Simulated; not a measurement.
# ZnP2O6 (C2/c): As_O, q = −1, part 2 of 2

How does the lattice of ZnP2O6 (C2/c) respond to As_O at charge −1, and which states lie at the filling edge? The model is a cell of 72 host atoms with 1 O taken out and 1 As put in.

Plane-wave PAW DFT, PBEsol; relaxation and single points of a defect supercell at fixed charge in a uniform background.

So far: Set-up; Relaxation, PBEsol.

**2. Relaxation, PBEsol (continued)**

Level of this step: plane-wave PAW DFT, PBEsol; relaxation of all atoms of a defect supercell at fixed charge in a uniform background.

Relaxation path (22 of 26):

```csv
step,energy less that of the first step (eV),largest force component (eV/Å)
1,0.0000,32.2733
2,-7.6298,4.9367
3,-10.4950,1.8364
5,-11.8880,0.8946
6,-11.9877,0.4014
7,-12.0918,0.3022
8,-12.1672,0.2706
9,-12.1968,0.4388
11,-12.2411,0.1865
12,-12.2322,0.5145
13,-12.2547,0.1782
14,-12.2623,0.2028
15,-12.2717,0.3378
16,-12.2782,0.2946
18,-12.3042,0.2832
19,-12.2979,0.3251
20,-12.3260,0.1730
21,-12.3320,0.1101
22,-12.3355,0.0459
24,-12.3376,0.0272
25,-12.3375,0.0481
26,-12.3379,0.0196
```

Relaxation steps 10, 12, 17, 19, 23, 25 were tried and not accepted.

The atoms that moved most (Å, from the sites as typed, ahead of the random displacement, the mean shift of all atoms taken out):

```csv
atom,dx,dy,dz,length
As33,0.159,0.057,0.994,1.008
O61,-0.129,-0.561,-0.186,0.605
P11,0.298,-0.233,-0.222,0.439
O30,-0.180,-0.227,0.118,0.313
O43,0.044,0.220,0.153,0.271
P14,-0.123,-0.237,-0.026,0.268
O37,-0.142,-0.198,-0.107,0.266
P17,-0.089,-0.209,0.051,0.233
```

The largest force component ends at 0.0196 eV/Å, within the tolerance of 0.02 eV/Å. The energy fell by 12.34 eV, counted from the randomly displaced start.

Neighbours of As33 at the end:

```csv
atom,distance (Å)
P17,2.166
Zn6,2.336
P11,2.376
O43,2.568
O45,2.805
O27,2.883
O61,2.912
O49,3.153
O68,3.158
```

Among the atoms that came to bonding distance: P11–As33 2.38 Å (from 3.24).

**3. Single point**

The relaxed structure is kept and the sampling changed to a 2×2×2 shifted mesh. This run also reports how far each state near the gap is spread.

The sampling is now a 2×2×2 shifted mesh.

Input file qm1.point/input.yaml:

```yaml
crystal:
  checkpoint: "../qm1.relax.run"
  host: checkpoint
total_charge: -1
basis:
  ecutwfc: 420
  xc_grid: 2
hamiltonian:
  xc: pbesol
kpoints:
  mp_grid: { grid: [2, 2, 2], shift: [0.5, 0.5, 0.5] }
scf:
  occupations: { method: fermi_dirac, width: 0.01 }
  max_iter: 60
output:
  forces: true
  eigenvalues: true
  charged_corrections:
    epsilon: [2.92, 3.0, 2.95]
    static_epsilon: [[6.07, 0.0, -0.33], [0.0, 7.97, 0.0], [-0.33, 0.0, 7.91]]
    defect_position: [0.350776, 0.45668, 0.392923]
  eigenstates: { localisation: true }
  populations: true
  band_densities: [{ bands: [v1, v1] }, { bands: [c1, c1] }]
  write_density: true
  write_potential: true
  volumetric_format: npy
  elf: true
checkpoint:
  read: "../qm1.relax.run"
  write: "../qm1.point.run"
  compress: false
  write_wavefunctions: false
  write_every: 100000
```

On the command line:

```sh
dft run input.yaml --threads 4 --pin off --max-ram 7536MiB --backend cpu --events-out ev --progress --plain --runs-dir out
```

Numbers of over 12 decimals in the logs are rounded to 6 here.

What it wrote:

```text
[...]
crystal.checkpoint: the structure is that of <dir>, a `relax` run, at its step 26: its result, under pbesol at a charge of -1 e; 72 atoms read, 0 with a starting moment; crystal.structure_sha256 for this input is
[...]
Crystal: 72 atoms, lattice volume = 823.122 Å³
Basis set: ecut = 420 eV, 16069 PW (Γ), exchange–correlation on 144×128×180 points (8 copies of the dense FFT grid, shifted against one another)
Bands: 309, of which v1, the nominal top of the filled ones, is band 237 counted from 1 (236 counted from 0)
Symmetry: 1 space group operations
[...]
k-points: 4 of 8 (time reversal used)
[...]
Stability of the state it starts from, as read at its close in the unpolarized treatment: not read negative (Ritz values of 1 − χ₀K, real part plus size of imaginary part, from 1.1 to 1.4, by its mixing steps under no symmetry)
[...]
iter 1 solved again at ethr=2.77e-7 eV; its pass at ethr=3.10e-3 eV (dr2=1.31e-3 eV) is discarded
[...]
SCF iter   6: F=-69276.593315 eV  HF=-69276.593315 eV  |F-HF|=3.58e-9  |Δ(HF+E_count)|=   4.68e-8  Δρ=1.78e-6  dr2=2.39e-8  ethr=2.11e-11  ⟨swp⟩=12.0  Hψ=7949  notcnv=0
SCF 1 converged in 6 iterations: F = -69276.593315 eV  dr2 = 2.39e-8
[...]
SCF converged after 6 iterations
Free energy (F): -69276.593315 eV
[...]
Internal energy: -69276.593315 eV  (E = F + TS)
E sigma→0 (E₀):  -69276.593315 eV
Fermi energy:    8.298975 eV
[...]
--- Forces (eV/Å), atoms counted from 1 ---
  atom   1  Zn     0.00227040     0.00235492    -0.00104534
  atom   2  Zn    -0.00194637     0.00390026    -0.00041097
  [... 3 atoms left out ...]
  atom   6  Zn     0.00643291    -0.00425008     0.00742980
  [... 3 atoms left out ...]
  atom  10  P      0.02226021     0.01032757     0.01646060
  atom  11  P      0.00146493     0.00444695     0.01586745
  [... 5 atoms left out ...]
  atom  17  P      0.00101460     0.00731985    -0.00627305
  [... 8 atoms left out ...]
  atom  26  O     -0.00701786    -0.01054210    -0.00244847
  [... 6 atoms left out ...]
  atom  33  As    -0.00273173     0.00310883     0.00138605
  [... 8 atoms left out ...]
  atom  42  O     -0.00240164     0.00017414     0.00025682
  [... 6 atoms left out ...]
  atom  49  O      0.00303822    -0.00068368    -0.00536172
  [... 11 atoms left out ...]
  atom  61  O      0.00566888    -0.00756255     0.02617882
  [... 7 atoms left out ...]
  atom  69  O     -0.00001474    -0.00185949    -0.01395026
  [... 3 atoms left out ...]
  max |Σ_I F_I| component: 2.27e-5 eV/Å
--- Charged-cell corrections in eV (Makov–Payne, q = -1.000 e, ε = [2.920, 3.000, 2.950] of the electrons, [[6.070, 0.000, -0.330], [0.000, 7.970, 0.000], [-0.330, 0.000, 7.910]] with the ions) ---
[...]
F Makov-Payne    = n/a  (the rows are of the electrons' constant alone; dft place-levels tells what screens the charge)
[...]
--- Band table (eV) ---
[...]
[... further k-points left out ...]
--- Löwdin populations: 72 sites ---
  site symbol       q [e]
     0     Zn     10.4826
     1     Zn     10.4856
  [... 3 atoms left out ...]
     5     Zn     10.5904
  [... 3 atoms left out ...]
     9      P      2.8328
    10      P      3.0955
  [... 5 atoms left out ...]
    16      P      3.3365
  [... 8 atoms left out ...]
    25      O      6.8911
  [... 6 atoms left out ...]
    32     As     15.5451
  [... 8 atoms left out ...]
    41      O      6.9084
  [... 6 atoms left out ...]
    48      O      6.7101
  [... 11 atoms left out ...]
    60      O      6.7204
  [... 7 atoms left out ...]
    68      O      6.8884
  [... 3 atoms left out ...]
  spilling = 0.015033 (of n_electrons = 474.000000)
--- Band densities, each state counted as filled ---
  window                                       electrons  max residual (eV)  cut levels
  bands: [v1, v1]                               2.000000             3.4e-9           0
  bands: [c1, c1]                               2.000000             2.9e-4           0
```

Run time: 1.8 min. Hardware: 4 threads of Arm Neoverse V1, shared host; peak memory 4.7 GiB; 7.2 min of CPU time.

The column dr2 measures how far the density is from self-consistency, as an energy; F and HF (Harris–Foulkes) agree once it is small.

Under PBEsol at a 2×2×2 shifted mesh the largest force component on this structure is 0.03 eV/Å.

States next to the filling edge at the first k-point, on the run's own zero (eigenstates.tsv). The participation number counts the atoms that a state is spread over, of 72; bands count from 0.

```csv
spin,band,energy (eV),occupation,participation,largest share on,share
both,231,4.560,2.00,16.7,O68,0.12
both,232,4.664,2.00,15.4,O37,0.14
both,233,4.859,2.00,6.2,O37,0.27
both,234,5.214,2.00,9.2,O43,0.22
both,235,6.454,2.00,6.4,As33,0.30
both,236,6.746,2.00,3.2,As33,0.54
both,237,9.843,0.00,63.6,Zn4,0.03
both,238,10.353,0.00,11.9,P17,0.22
both,239,10.864,0.00,13.0,P17,0.20
both,240,11.124,0.00,52.9,P9,0.04
both,241,11.221,0.00,44.0,Zn2,0.08
```

Under PBEsol at the first k-point of a 2×2×2 shifted mesh, the highest filled state is spread over 3 of 72 atoms, and the lowest empty one, 3.10 eV above it, is spread over 64 of 72 atoms.

Valence electrons by atom (Löwdin), nearest atoms first, with the excess over far atoms of the same element, which can also hold differences between inequivalent host sites (the log counts sites from 0):

```csv
atom,distance from the centre (Å),electrons,excess
As33,1.01,15.545,-
P17,1.70,3.337,0.499
Zn6,2.09,10.590,0.107
O49,2.48,6.710,-0.138
O69,2.77,6.888,0.041
P11,2.82,3.095,0.258
O42,2.95,6.908,0.061
O26,2.96,6.891,0.043
```

Smooth density of the highest filled band in the ac plane at fractional y = 0.457, through the centre, with atoms of Zn and P and O within 0.45 Å of it.

Ten even steps from '_' (0.00 Å⁻³) to '@' (0.22 Å⁻³), each cell a mean:
```
__________________________________________________________
__________________________________________________________
__________________________________________________________
__________________________________________________________
__________________________________________________________
__________________________________________________________
__________________________________________________________
__________________________________________________________
__________________________________________________________
__________________________________________________________
________________..--..____________________________________
________________........__________________________________
________________..::----::..______________________________
________________..--**%%##--..____________________________
________________..--++%%@@##==..__________________________
________________..::::==++**==--..________________________
__________________........::::::::..______________________
________________________________....______________________
__________________________________________________________
__________________________________________________________
__________________________________________________________
__________________________________________________________
__________________________________________________________
__________________________________________________________
```
Columns run along a (10.2 Å), rows up along c (13.2 Å). Atoms in or near the plane, at fractional coordinates: Zn at (0.31, 0.06), Zn at (0.31, 0.58), P at (0.72, 0.70), P at (0.28, 0.29), P at (0.28, 0.81), O at (0.86, 0.40), O at (0.86, 0.90), O at (0.36, 0.90), O at (0.10, 0.42), O at (0.10, 0.91).

Smooth density of the lowest empty band in the ac plane at fractional y = 0.457, through the centre, with atoms of Zn and P and O within 0.45 Å of it.

Ten even steps from '0' (-0.002 Å⁻³) to '9' (0.074 Å⁻³), each cell a mean:
```
00000000000000000011110000000
00000000011000000001110022000
00131000023100000000000012100
00000000001000000000000000000
00000000001000000000000000000
00000000001100000011000000000
00000000000000000000011000000
00000000000000000000011000000
00000000000000000000000000000
00000000000000000000000000000
00000000000000000000000000000
00000000000000000000000000000
00000010000000000000100000000
00230111000110000000000023000
00394134101331000000000013200
00011024201332001110000000000
00000010013321015751000000000
00000000013321004862100000000
00000000000110000221110000000
00000000000000000000000000000
00000000000000000000000000000
00000000000000000100000000000
00000000000100001111100000000
00000000000110000112110000000
```
Columns run along a (10.2 Å), rows up along c (13.2 Å). Atoms in or near the plane, at fractional coordinates: Zn at (0.31, 0.06), Zn at (0.31, 0.58), P at (0.72, 0.70), P at (0.28, 0.29), P at (0.28, 0.81), O at (0.86, 0.40), O at (0.86, 0.90), O at (0.36, 0.90), O at (0.10, 0.42), O at (0.10, 0.91).

Electrostatic potential energy in the ac plane at fractional y = 0.457, through the centre, with atoms of Zn and P and O within 0.45 Å of it. With pseudopotentials it is smooth inside the atoms' cores, unlike the true potential.

Ten even steps from '0' (-44 eV) to '9' (12 eV), each cell a mean:
```
98899999877789999865579989999
84225888744699999998888523688
76201554520169999999999720167
88865510012359999999999985578
99999840002799999877789999999
99999986324799999852136899999
99999999877899999872002789999
99978999999999999756433688899
99988887788999999855888887799
99999974235899999999999999999
99999985212489999888999999999
99999998643579999765789999999
98899999988889999876689989999
84236999988789999998888523688
86201677887668999999999610267
88865510268778899889999985578
99998620016899998656899999999
99999873115899998400379999999
99999998767899999731158999999
99889999988999999777678999999
99757988889999999767999998999
99988874346899999999999999999
99999974112589999888999999999
99999997422489998755789999999
```
Columns run along a (10.2 Å; values clipped at the 3rd and 97th percentile), rows up along c (13.2 Å). Atoms in or near the plane, at fractional coordinates: Zn at (0.31, 0.06), Zn at (0.31, 0.58), P at (0.72, 0.70), P at (0.28, 0.29), P at (0.28, 0.81), O at (0.86, 0.40), O at (0.86, 0.90), O at (0.36, 0.90), O at (0.10, 0.42), O at (0.10, 0.91).

**4. Outcome**

```
charge                                                                 : −1
total moment                                                           : none, the run has no spin polarisation
energy gained in the first finished relaxation of this state as set up : 12.34 eV, from the randomly displaced start
largest displacement from the ideal sites                              : 1.01 Å
neighbours of As33                                                     : P 2.17, Zn 2.34, P 2.38, O 2.57, O 2.81, O 2.88, O 2.91 Å
move of As33 off its site                                              : 1.01 Å
highest filled state at the first k-point                              : spread over 3 of 72 atoms
lowest empty state at the first k-point                                : 3.10 eV above it, spread over 64 of 72 atoms
```

What this shows: At charge −1 the cell relaxes by 12.34 eV from its start (a figure that depends in part on that start) in its first finished relaxation; after the last one (PBEsol) atoms stand up to 1.01 Å from the ideal sites; at the first k-point the highest filled state is spread over 3 of 72 atoms and the lowest empty one lies 3.10 eV above it. The energy fell by 12.338 eV from the randomly displaced start; against the sites as typed, As33 ends farthest off, by 1.01 Å, once the mean shift is taken out. As33 ends 1.01 Å from where it was put, so the defect's name tells the start alone. Limits: PBEsol makes the gap too small and tends to spread out bound carriers.

[Logs are printed without paths, hosts, clocks, repeated set-up lines and the standing remarks that a program may print on its own settings, such as how far it seeks lower states.]

[Hosts, paths, dates, database ids (printed as entryN), source tags and the programs' standing remarks are cut or masked in the printed files.]

[A defect's name tells the site on which it was built; relaxed atoms can leave that site.]

[For some hosts the program warned that the k-mesh of the response run may be too coarse for force constants and the static dielectric constant; such warnings are not shown here.]
